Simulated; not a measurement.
## Bands by layer and vacuum level of the (211) face of bcc Mo (12-atom slab)

Aim: the bands that angle-resolved photoemission would see on the (211) face of bcc Mo (12-atom slab), and the vacuum level.

Main program and level: unnamed code; DFT, PBEsol, plane-wave PAW, default files, scalar-relativistic.

## (1) Starting point

The cell holds 12 atoms: 12 Mo. Its edges and angles: a = 5.218 Å, b = 7.037 Å, c = 27.132 Å, α = 90.0°, β = 90.0°, γ = 160.7°. It derives from Mo. How the cell was made: stoichiometric; both faces alike. Regions: L1, 1 atom (1 Mo); L2, 1 atom (1 Mo); L3, 1 atom (1 Mo); mid, 2 atoms (2 Mo); rest, 7 atoms (7 Mo). Vacuum lies along c.

## (2) Relaxation

The cut or typed positions aren't at rest, and spectra shift with geometry, so the relaxation comes first. 4 atoms are held to stand for the bulk.

File input.yaml:

```yaml
crystal:
  lattice:
    - [5.2184271945, 0.0, 0.0]
    - [-6.6416346112, 2.3240879794, 0.0]
    - [0.0, 0.0, 27.1315676467]
  atoms:
    - { symbol: Mo, position: [0.083333333, 0.083333333, 0.76042667] }
    - { symbol: Mo, position: [0.75, 0.25, 0.713076367] }
    - { symbol: Mo, position: [0.416666667, 0.416666667, 0.665726063] }
    - { symbol: Mo, position: [0.083333333, 0.583333333, 0.618375759] }
    - { symbol: Mo, position: [0.75, 0.75, 0.571025456] }
    - { symbol: Mo, position: [0.416666667, 0.916666667, 0.523675152] }
    - { symbol: Mo, position: [0.083333333, 0.083333333, 0.476324848] }
    - { symbol: Mo, position: [0.75, 0.25, 0.428974544] }
    - { symbol: Mo, position: [0.416666667, 0.416666667, 0.381624241] }
    - { symbol: Mo, position: [0.083333333, 0.583333333, 0.334273937] }
    - { symbol: Mo, position: [0.75, 0.75, 0.286923633] }
    - { symbol: Mo, position: [0.416666667, 0.916666667, 0.23957333] }
kpoints:
  mp_grid: { grid: [18, 18, 1] }
scf:
  occupations: { method: fermi_dirac, width: 0.05 }
  n_extra_bands: 11
hamiltonian:
  xc: pbesol
  pseudopotentials: { kind: paw }
output:
  forces: true
  write_potential: true
  volumetric_format: []
relax:
  f_tol: 0.03
  max_steps: 45
  constraints: [{ sites: [4, 5, 6, 7] }]
```

Launch:

```
> dft run input.yaml --threads 4 --pin off --max-ram 12288MiB --backend cpu --events-out ev --progress --plain --runs-dir out
```

Numbers of over 12 decimals in the logs are rounded to 6 here.

Log:

```text
basis.fft_grid_basis auto: the FFT boxes are laid along the combinations [[1, 1, 0], [-2, -1, 0], [0, 0, 1]] of the cell's own vectors, 2.725, 4.450 and 27.132 Å long. The dense box has 20×30×192 points. Along the cell's own vectors, as sized, it would have 36×48×192, 2.88 times as many. basis.fft_grid_basis: typed keeps the cell's own vectors: state it where this run's energies or levels are differenced outside the  [...]
scf.n_extra_bands = 11 over 84 filled bands (N_el = 168.0): the run solves 95 bands
Engine: dft, x86_64-unknown-linux-gnu
Pseudopotentials: kind: paw
Pseudopotential: Mo, paw, valence charge 14, recommended cutoff 420 eV (normal), Mo.paw
Functional definition: PBEsol
  exchange = pbesol_x
  correlation = pbesol_c
Crystal: 12 atoms, lattice volume = 329.054 Å³
Basis set: ecut = 420 eV, 6481 PW (Γ), FFT grids on a1+a2, −2a1−a2, a3, exchange–correlation on 40×60×384 points (8 copies of the dense FFT grid, shifted against one another)
Bands: 95, of which v1, the nominal top of the filled ones, is band 84 counted from 1 (83 counted from 0)
Symmetry: 4 space group operations
Space group: P21/m (ITA 11), of the structure as read, at distance tolerance 6.9e-5 Å
k-points: 100 of 324
Non-local potential: Mo, projectors of the file, l = 0: 3, l = 1: 2, l = 2: 2, l = 3: 1
PAW form: soft (Blöchl's): semilocal exchange-correlation on the pseudo side does not see the compensation charge
PAW frozen core: Mo, regenerated for the run's functional, and the local potential with it (the file was generated under x = pbe(κ = 0.804, μ = 0.219515), c = pbe(β = 0.066725))
PAW one-centre angular grid: Mo, 590 points (default); XC on 64 Gauss nodes
Initial density: superposition of atomic densities (neutral atoms: chi_scale 0, normalization atom), corrected by the library's trained network
Initial wavefunctions: pseudopotential atomic-orbital guess
Functional: x = pbesol(κ = 0.804, μ = 0.123457), c = pbesol(β = 0.046)
SCF iter   1: F=—  HF=-58764.184999 eV  |F-HF|=—  |Δ(HF+E_count)|=         —  Δρ=5.49e-3  dr2=1.46e-1  ethr=1.77e-3  ⟨swp⟩=9.5  Hψ=46591  notcnv=0
preconditioner: auto → LDOS  [metal: Δε(μ)=0.015 eV  Ē_g=3.635 eV  σ=0.050 eV  W_gap=0.07  n_scr=68 (ndim 8)  ℏωp=17.4 eV  f_vac=0.371  D(μ)=8.89/eV (n_scr^D=48)  β→1.0]
SCF iter   2: F=—  HF=-58764.175556 eV  |F-HF|=—  |Δ(HF+E_count)|=   9.44e-3  Δρ=2.95e-3  dr2=5.66e-2  ethr=8.68e-5  ⟨swp⟩=3.8  Hψ=23540  notcnv=0  defer=27
SCF iter   3: F=—  HF=-58764.166908 eV  |F-HF|=—  |Δ(HF+E_count)|=   8.65e-3  Δρ=5.65e-4  dr2=2.34e-3  ethr=3.37e-5  ⟨swp⟩=2.8  Hψ=18286  notcnv=0  defer=27
SCF iter   4: F=—  HF=-58764.166950 eV  |F-HF|=—  |Δ(HF+E_count)|=   4.24e-5  Δρ=1.83e-4  dr2=2.62e-4  ethr=1.39e-6  ⟨swp⟩=3.0  Hψ=16682  notcnv=0  defer=27
SCF iter   5: F=—  HF=-58764.166919 eV  |F-HF|=—  |Δ(HF+E_count)|=   3.07e-5  Δρ=4.93e-5  dr2=2.71e-5  ethr=1.56e-7  ⟨swp⟩=3.0  Hψ=17632  notcnv=0  defer=27
SCF iter   6: F=-58764.166921 eV  HF=-58764.166925 eV  |F-HF|=3.88e-6  |Δ(HF+E_count)|=   5.28e-6  Δρ=2.89e-5  dr2=6.75e-6  ethr=1.34e-8  ⟨swp⟩=15.5  Hψ=91707  notcnv=0
SCF 1 converged in 6 iterations: F = -58764.166921 eV  dr2 = 6.75e-6
  Residual-converged pass: ⟨swp⟩=1.0  Hψ=9901  notcnv=0  max |occ|·‖R‖ = 7.1e-9 eV (tolerance 1.0e-8 eV)  dr2=6.75e-6  dr2_onsite=6.96e-8  max |Δocc| = 4.4e-10
  greatest PAW one-centre occupation: 0.999 electrons in one spin orbital (limit 2), on the Mo atom at site 11 (counted from 0), in its partial waves of l = 0
relax step   1: F+E_penalty+E_count = -58764.16692069 eV  Δ(F+E_penalty+E_count) = +0.000e0 eV  max|allowed force component| = 2.055e0 eV/Å  Δτ_max = 0.0000 Å  (6 SCF iters, dr2 threshold 2.25e-5 eV, accepted)
Initial density: handed on by an earlier stage of this run
Initial wavefunctions: those handed on with the density
iter 1 solved again at ethr=6.56e-4 eV; its pass at ethr=3.10e-3 eV (dr2=1.10e0 eV) is discarded
SCF iter   1: F=—  HF=-58764.782701 eV  |F-HF|=—  |Δ(HF+E_count)|=         —  Δρ=1.42e-2  dr2=1.29e0  ethr=6.56e-4  ⟨swp⟩=1.8  Hψ=34561  notcnv=0  defer=14
eigensolver tolerance schedule calibrated: the retry pair's looser diagonalisation under-reported the residual by θ = 0.15 (0.22/decade); ethr = c·dr2/N_el runs at the constant in force after the calibration composes with the one it found (an armed cap, an earlier calibration), c = 2.1e-2
preconditioner: auto → LDOS  [metal: Δε(μ)=0.006 eV  Ē_g=3.727 eV  σ=0.050 eV  W_gap=0.03  n_scr=68 (ndim 8)  ℏωp=17.4 eV  f_vac=0.382  D(μ)=8.00/eV (n_scr^D=44)  β→1.0]
SCF iter   2: F=—  HF=-58764.731170 eV  |F-HF|=—  |Δ(HF+E_count)|=   5.15e-2  Δρ=7.15e-3  dr2=5.38e-1  ethr=1.64e-4  ⟨swp⟩=5.0  Hψ=23750  notcnv=0  defer=37
SCF iter   3: F=—  HF=-58764.674916 eV  |F-HF|=—  |Δ(HF+E_count)|=   5.63e-2  Δρ=2.13e-3  dr2=4.51e-2  ethr=6.84e-5  ⟨swp⟩=3.4  Hψ=21361  notcnv=0  defer=37
SCF iter   4: F=—  HF=-58764.670280 eV  |F-HF|=—  |Δ(HF+E_count)|=   4.64e-3  Δρ=3.91e-4  dr2=5.74e-4  ethr=5.72e-6  ⟨swp⟩=3.0  Hψ=19578  notcnv=0  defer=41
SCF iter   5: F=—  HF=-58764.670430 eV  |F-HF|=—  |Δ(HF+E_count)|=   1.49e-4  Δρ=1.34e-4  dr2=7.38e-5  ethr=7.29e-8  ⟨swp⟩=3.2  Hψ=20831  notcnv=0  defer=41
SCF iter   6: F=-58764.670470 eV  HF=-58764.670474 eV  |F-HF|=4.42e-6  |Δ(HF+E_count)|=   4.44e-5  Δρ=4.93e-5  dr2=1.55e-5  ethr=9.38e-9  ⟨swp⟩=15.6  Hψ=105394  notcnv=0
SCF 2 converged in 6 iterations: F = -58764.670470 eV  dr2 = 1.55e-5
relax step   2: F+E_penalty+E_count = -58764.67046952 eV  Δ(F+E_penalty+E_count) = -5.035e-1 eV  max|allowed force component| = 3.912e-1 eV/Å  Δτ_max = 0.1949 Å  (6 SCF iters, dr2 threshold 1.00e-4 eV, accepted)
iter 1 solved again at ethr=2.11e-3 eV; its pass at ethr=3.10e-3 eV (dr2=3.54e0 eV) is discarded
SCF iter   1: F=—  HF=-58764.832210 eV  |F-HF|=—  |Δ(HF+E_count)|=         —  Δρ=1.32e-2  dr2=3.41e0  ethr=2.11e-3  ⟨swp⟩=1.1  Hψ=31151  notcnv=0  defer=15
preconditioner: auto → LDOS  [metal: Δε(μ)=0.009 eV  Ē_g=3.779 eV  σ=0.050 eV  W_gap=0.04  n_scr=68 (ndim 8)  ℏωp=17.4 eV  f_vac=0.388  D(μ)=8.11/eV (n_scr^D=44)  β→1.0]
SCF iter   2: F=—  HF=-58764.743874 eV  |F-HF|=—  |Δ(HF+E_count)|=   8.83e-2  Δρ=6.18e-3  dr2=4.21e-1  ethr=2.03e-3  ⟨swp⟩=3.1  Hψ=12462  notcnv=0  defer=16
SCF iter   3: F=—  HF=-58764.710098 eV  |F-HF|=—  |Δ(HF+E_count)|=   3.38e-2  Δρ=2.70e-3  dr2=7.73e-2  ethr=2.51e-4  ⟨swp⟩=3.5  Hψ=16365  notcnv=0  defer=42
SCF iter   4: F=—  HF=-58764.703325 eV  |F-HF|=—  |Δ(HF+E_count)|=   6.77e-3  Δρ=3.50e-4  dr2=7.59e-4  ethr=4.60e-5  ⟨swp⟩=2.1  Hψ=13625  notcnv=0  defer=41
SCF iter   5: F=—  HF=-58764.703129 eV  |F-HF|=—  |Δ(HF+E_count)|=   1.96e-4  Δρ=1.45e-4  dr2=1.65e-4  ethr=4.52e-7  ⟨swp⟩=3.1  Hψ=19426  notcnv=0  defer=41
SCF iter   6: F=—  HF=-58764.703138 eV  |F-HF|=—  |Δ(HF+E_count)|=   9.14e-6  Δρ=7.20e-5  dr2=3.78e-5  ethr=9.81e-8  ⟨swp⟩=2.0  Hψ=11674  notcnv=0  defer=41
SCF iter   7: F=-58764.703139 eV  HF=-58764.703139 eV  |F-HF|=5.12e-7  |Δ(HF+E_count)|=   1.49e-6  Δρ=1.55e-5  dr2=1.59e-6  ethr=5.69e-9  ⟨swp⟩=14.7  Hψ=92880  notcnv=0
SCF 3 converged in 7 iterations: F = -58764.703139 eV  dr2 = 1.59e-6
  Residual-converged pass: ⟨swp⟩=1.0  Hψ=9901  notcnv=0  max |occ|·‖R‖ = 7.1e-9 eV (tolerance 1.0e-8 eV)  dr2=1.59e-6  dr2_onsite=2.43e-8  max |Δocc| = 3.9e-10
relax step   3: F+E_penalty+E_count = -58764.70313888 eV  Δ(F+E_penalty+E_count) = -3.267e-2 eV  max|allowed force component| = 2.062e-1 eV/Å  Δτ_max = 0.1054 Å  (7 SCF iters, dr2 threshold 9.57e-6 eV, accepted)
iter 1 solved again at ethr=2.23e-4 eV; its pass at ethr=3.10e-3 eV (dr2=3.75e-1 eV) is discarded
SCF iter   1: F=—  HF=-58764.744454 eV  |F-HF|=—  |Δ(HF+E_count)|=         —  Δρ=6.05e-3  dr2=3.91e-1  ethr=2.23e-4  ⟨swp⟩=2.0  Hψ=28536  notcnv=0  defer=37
preconditioner: auto → LDOS  [metal: Δε(μ)=0.006 eV  Ē_g=3.751 eV  σ=0.050 eV  W_gap=0.03  n_scr=68 (ndim 8)  ℏωp=17.4 eV  f_vac=0.385  D(μ)=7.80/eV (n_scr^D=42)  β→1.0]
SCF iter   2: F=—  HF=-58764.727995 eV  |F-HF|=—  |Δ(HF+E_count)|=   1.65e-2  Δρ=2.73e-3  dr2=6.96e-2  ethr=2.23e-4  ⟨swp⟩=3.6  Hψ=15418  notcnv=0  defer=37
SCF iter   3: F=—  HF=-58764.721190 eV  |F-HF|=—  |Δ(HF+E_count)|=   6.80e-3  Δρ=1.03e-3  dr2=1.19e-2  ethr=4.14e-5  ⟨swp⟩=3.3  Hψ=19886  notcnv=0  defer=37
SCF iter   4: F=—  HF=-58764.720223 eV  |F-HF|=—  |Δ(HF+E_count)|=   9.67e-4  Δρ=2.17e-4  dr2=2.08e-4  ethr=7.06e-6  ⟨swp⟩=2.2  Hψ=12272  notcnv=0  defer=37
SCF iter   5: F=—  HF=-58764.720368 eV  |F-HF|=—  |Δ(HF+E_count)|=   1.45e-4  Δρ=5.30e-5  dr2=1.75e-5  ethr=1.24e-7  ⟨swp⟩=2.7  Hψ=17974  notcnv=0  defer=43
SCF iter   6: F=-58764.720371 eV  HF=-58764.720372 eV  |F-HF|=3.70e-7  |Δ(HF+E_count)|=   4.02e-6  Δρ=1.46e-5  dr2=1.24e-6  ethr=1.58e-9  ⟨swp⟩=14.7  Hψ=89970  notcnv=0
SCF 4 converged in 6 iterations: F = -58764.720371 eV  dr2 = 1.24e-6
relax step   4: F+E_penalty+E_count = -58764.72037118 eV  Δ(F+E_penalty+E_count) = -1.723e-2 eV  max|allowed force component| = 7.943e-2 eV/Å  Δτ_max = 0.0577 Å  (6 SCF iters, dr2 threshold 2.66e-6 eV, accepted)
SCF iter   1: F=—  HF=-58764.721335 eV  |F-HF|=—  |Δ(HF+E_count)|=         —  Δρ=8.66e-4  dr2=4.44e-3  ethr=5.07e-5  ⟨swp⟩=2.2  Hψ=16106  notcnv=0  defer=45
preconditioner: auto → LDOS  [metal: Δε(μ)=0.007 eV  Ē_g=3.750 eV  σ=0.050 eV  W_gap=0.04  n_scr=68 (ndim 8)  ℏωp=17.4 eV  f_vac=0.385  D(μ)=7.72/eV (n_scr^D=42)  β→1.0]
SCF iter   2: F=—  HF=-58764.721116 eV  |F-HF|=—  |Δ(HF+E_count)|=   2.19e-4  Δρ=3.67e-4  dr2=1.09e-3  ethr=2.64e-6  ⟨swp⟩=2.0  Hψ=14652  notcnv=0  defer=45
SCF iter   3: F=—  HF=-58764.720979 eV  |F-HF|=—  |Δ(HF+E_count)|=   1.36e-4  Δρ=1.39e-4  dr2=2.06e-4  ethr=6.49e-7  ⟨swp⟩=2.8  Hψ=18864  notcnv=0  defer=45
SCF iter   4: F=—  HF=-58764.721150 eV  |F-HF|=—  |Δ(HF+E_count)|=   1.70e-4  Δρ=3.27e-5  dr2=3.85e-6  ethr=1.23e-7  ⟨swp⟩=2.5  Hψ=14040  notcnv=0  defer=45
SCF iter   5: F=-58764.721149 eV  HF=-58764.721149 eV  |F-HF|=4.87e-8  |Δ(HF+E_count)|=   6.17e-7  Δρ=7.97e-6  dr2=2.12e-7  ethr=5.58e-10  ⟨swp⟩=13.8  Hψ=87286  notcnv=0
SCF 5 converged in 5 iterations: F = -58764.721149 eV  dr2 = 2.12e-7
relax step   5: F+E_penalty+E_count = -58764.72114894 eV  Δ(F+E_penalty+E_count) = -7.778e-4 eV  max|allowed force component| = 3.361e-2 eV/Å  Δτ_max = 0.0093 Å  (5 SCF iters, dr2 threshold 9.37e-7 eV, accepted)
SCF iter   1: F=—  HF=-58764.721173 eV  |F-HF|=—  |Δ(HF+E_count)|=         —  Δρ=2.71e-4  dr2=2.64e-4  ethr=2.83e-6  ⟨swp⟩=2.0  Hψ=15762  notcnv=0  defer=45
preconditioner: auto → LDOS  [metal: Δε(μ)=0.007 eV  Ē_g=3.751 eV  σ=0.050 eV  W_gap=0.03  n_scr=68 (ndim 8)  ℏωp=17.4 eV  f_vac=0.385  D(μ)=7.75/eV (n_scr^D=42)  β→1.0]
SCF iter   2: F=—  HF=-58764.721148 eV  |F-HF|=—  |Δ(HF+E_count)|=   2.51e-5  Δρ=1.13e-4  dr2=9.46e-5  ethr=1.57e-7  ⟨swp⟩=3.2  Hψ=20362  notcnv=0  defer=45
SCF iter   3: F=—  HF=-58764.721330 eV  |F-HF|=—  |Δ(HF+E_count)|=   1.82e-4  Δρ=3.21e-5  dr2=1.22e-5  ethr=5.63e-8  ⟨swp⟩=2.0  Hψ=16732  notcnv=0  defer=45
SCF iter   4: F=—  HF=-58764.721329 eV  |F-HF|=—  |Δ(HF+E_count)|=   1.34e-6  Δρ=9.62e-6  dr2=4.39e-7  ethr=7.26e-9  ⟨swp⟩=2.7  Hψ=15069  notcnv=0  defer=45
SCF iter   5: F=-58764.721329 eV  HF=-58764.721329 eV  |F-HF|=1.24e-9  |Δ(HF+E_count)|=   1.18e-7  Δρ=2.12e-6  dr2=1.29e-8  ethr=5.95e-11  ⟨swp⟩=12.5  Hψ=81310  notcnv=0
SCF 6 converged in 5 iterations: F = -58764.721329 eV  dr2 = 1.29e-8
relax step   6: F+E_penalty+E_count = -58764.72132862 eV  Δ(F+E_penalty+E_count) = -1.797e-4 eV  max|allowed force component| = 4.575e-3 eV/Å  Δτ_max = 0.0026 Å  (5 SCF iters, accepted)
NSCF: frozen V_eff on 100 k-points
the band table was solved once a step of the walk had ended and its energy, with any forces and stress, was formed, with the checks that follow a solve (42855 applications of the Hamiltonian). They found nothing against the state; the energy, forces and stress were not computed again (output.eigenvalues in the input reference)
WARN: The output density's exchange-correlation potential varies sharply where the density is thin. Do not read a vacuum level from v_tot or v_xc, or from such a field of the output density. On a cell that repeats whose density bears no net charge and no dipole along the vacuum's axis use v_es (v_loc + v_h of the components); under efield.dipole_correction with no amplitude use v_es + v_field, which holds any externa [...]
SCF converged after 5 iterations
Free energy (F): -58764.721329 eV
Harris-Foulkes:  -58764.721329 eV  (|F-HF|=1.24e-9)
Internal energy: -58764.656632 eV  (E = F + TS)
E sigma→0 (E₀):  -58764.688980 eV
Entropy (-TS):   -0.064697 eV (-5.391 meV/atom)
Fermi energy:    10.206335 eV
--- Per-component energies (eV) ---
  E_band       = -2471.795104
  E_kinetic    = 5290.074499
  E_local      = -193774.288754  (includes V_loc(G=0)·N_el)
  E_nonlocal   = 1740.655233
  E_hartree    = 94375.997633
  E_xc         = -2184.675883
  E_vxc        = -2736.106128  (∫ρ·V_xc dr)
  E_paw        = -37727.334897  (= ΣΔE_a)
  E_vpaw       = -1744.104342  (= ΣTr[D̂ρ^β])
  E_aug_tail   = 0.000459  (compensation charges beyond the density's cutoff)
  E_ewald      = 73512.403487
  E_core_change = 2.511592  (= ΣΔE_core)
  E_smearing   = -0.064697  (= −TS)
  E_closure    = 0.000000  (closes the sum)
  Σ components = -58764.721329   (vs F -58764.721329, Δ=0.00e0)
--- Forces (eV/Å), atoms counted from 1 ---
  atom   1  Mo    -0.00151854     0.00247976    -0.00054309
  atom   2  Mo     0.00114190    -0.00186471     0.00457542
  atom   3  Mo     0.00229843    -0.00375332    -0.00382971
  atom   4  Mo    -0.00254180     0.00415075    -0.00322883
  atom   5  Mo     0.02679458    -0.04375536    -0.46044204
  atom   6  Mo    -0.08607136     0.14055395    -0.08352183
  atom   7  Mo     0.08607136    -0.14055395     0.08352183
  atom   8  Mo    -0.02679458     0.04375536     0.46044204
  atom   9  Mo     0.00254180    -0.00415075     0.00322883
  atom  10  Mo    -0.00229843     0.00375332     0.00382971
  atom  11  Mo    -0.00114190     0.00186471    -0.00457542
  atom  12  Mo     0.00151854    -0.00247976     0.00054309
  max |Σ_I F_I| component: 7.91e-17 eV/Å
--- Band table (eV; the first three rows and the last of 100) ---
  k-point 0: bands = [... 80 lower, 8.9100, 9.0979, 9.1527, 9.4115, 9.7329, 10.3652, 10.4669, 10.9702, ... 7 higher]
  k-point 1: bands = [... 80 lower, 8.9423, 9.1061, 9.2344, 9.3910, 9.7558, 10.1299, 10.4531, 10.6045, ... 7 higher]
  k-point 2: bands = [... 80 lower, 8.9493, 9.2168, 9.3280, 9.5579, 9.6415, 9.8723, 10.2426, 10.3033, ... 7 higher]
  k-point 99: bands = [... 80 lower, 10.0424, 10.0424, 10.8830, 10.8830, 11.0922, 11.0922, 11.1311, 11.1311, ... 7 higher]
--- Relaxed structure (6 steps of the walk, 6 accepted, 0 SCFs on fresh bases) ---
  F+E_penalty+E_count = -58764.72132862 eV   max|allowed force component| = 4.575e-3 eV/Å
  atoms:
    - { symbol: Mo, position: [0.105671, 0.105671, 0.751724] }
    - { symbol: Mo, position: [0.765477, 0.265477, 0.712720] }
    - { symbol: Mo, position: [0.406412, 0.406412, 0.665469] }
    - { symbol: Mo, position: [0.078172, 0.578172, 0.618625] }
    - { symbol: Mo, position: [0.75, 0.750000, 0.571025456] }
    - { symbol: Mo, position: [0.416666667, 0.916667, 0.523675152] }
    - { symbol: Mo, position: [0.083333, 0.083333, 0.476325] }
    - { symbol: Mo, position: [0.75, 0.250000, 0.428975] }
    - { symbol: Mo, position: [0.421828, 0.421828, 0.381375] }
    - { symbol: Mo, position: [0.093588, 0.593588, 0.334531] }
    - { symbol: Mo, position: [0.734523, 0.734523, 0.287280] }
    - { symbol: Mo, position: [0.394329, 0.894329, 0.248276] }
```

It took 2.8 min on 4 threads of Intel Xeon Platinum 8488C (Sapphire Rapids), shared host; peak memory 2.4 GiB; 11 min of CPU time.

Relaxation path:

```tsv
step	energy less that of the first step (eV)	largest force component (eV/Å)
1	0.0000	2.0551
2	-0.5035	0.3912
3	-0.5362	0.2061
4	-0.5535	0.0794
5	-0.5542	0.0336
6	-0.5544	0.0046
```

Forces are held to the 4 operations that the run works with; a distortion that breaks them can't arise in this run.

The atoms that moved most (Å):

```tsv
atom	dx	dy	dz	length
Mo12	0.032	-0.052	0.236	0.244
Mo1	-0.032	0.052	-0.236	0.244
Mo2	-0.022	0.036	-0.010	0.043
Mo11	0.022	-0.036	0.010	0.043
Mo10	-0.015	0.024	0.007	0.029
Mo3	0.015	-0.024	-0.007	0.029
Mo9	-0.007	0.012	-0.007	0.016
Mo4	0.007	-0.012	0.007	0.016
```

Numbers from this step:

- free energy: -58764.7213 eV
- energy at zero smearing: -58764.6890 eV
- smearing term TS: 0.06470 eV
- Fermi energy: 10.21 eV
- symmetry operations: 4
- work function, upper face: 4.172 eV
- work function, lower face: 4.172 eV

The relaxation ends 46 meV an atom lower, with a largest force component of 0.0046 eV/Å on the free atoms.

[end of part 1 of 2]

[Logs are printed without paths, hosts, clocks, repeated set-up lines and the standing remarks that a program may print on its own settings, such as how far it seeks lower states.]

[Hosts, paths, dates, database ids (printed as entryN), source tags and the programs' standing remarks are cut or masked in the printed files.]

[Maps of the electrostatic potential energy from the program leave out the sawtooth potential of an applied field or a dipole correction, so their vacuum need not be flat; work functions include it.]
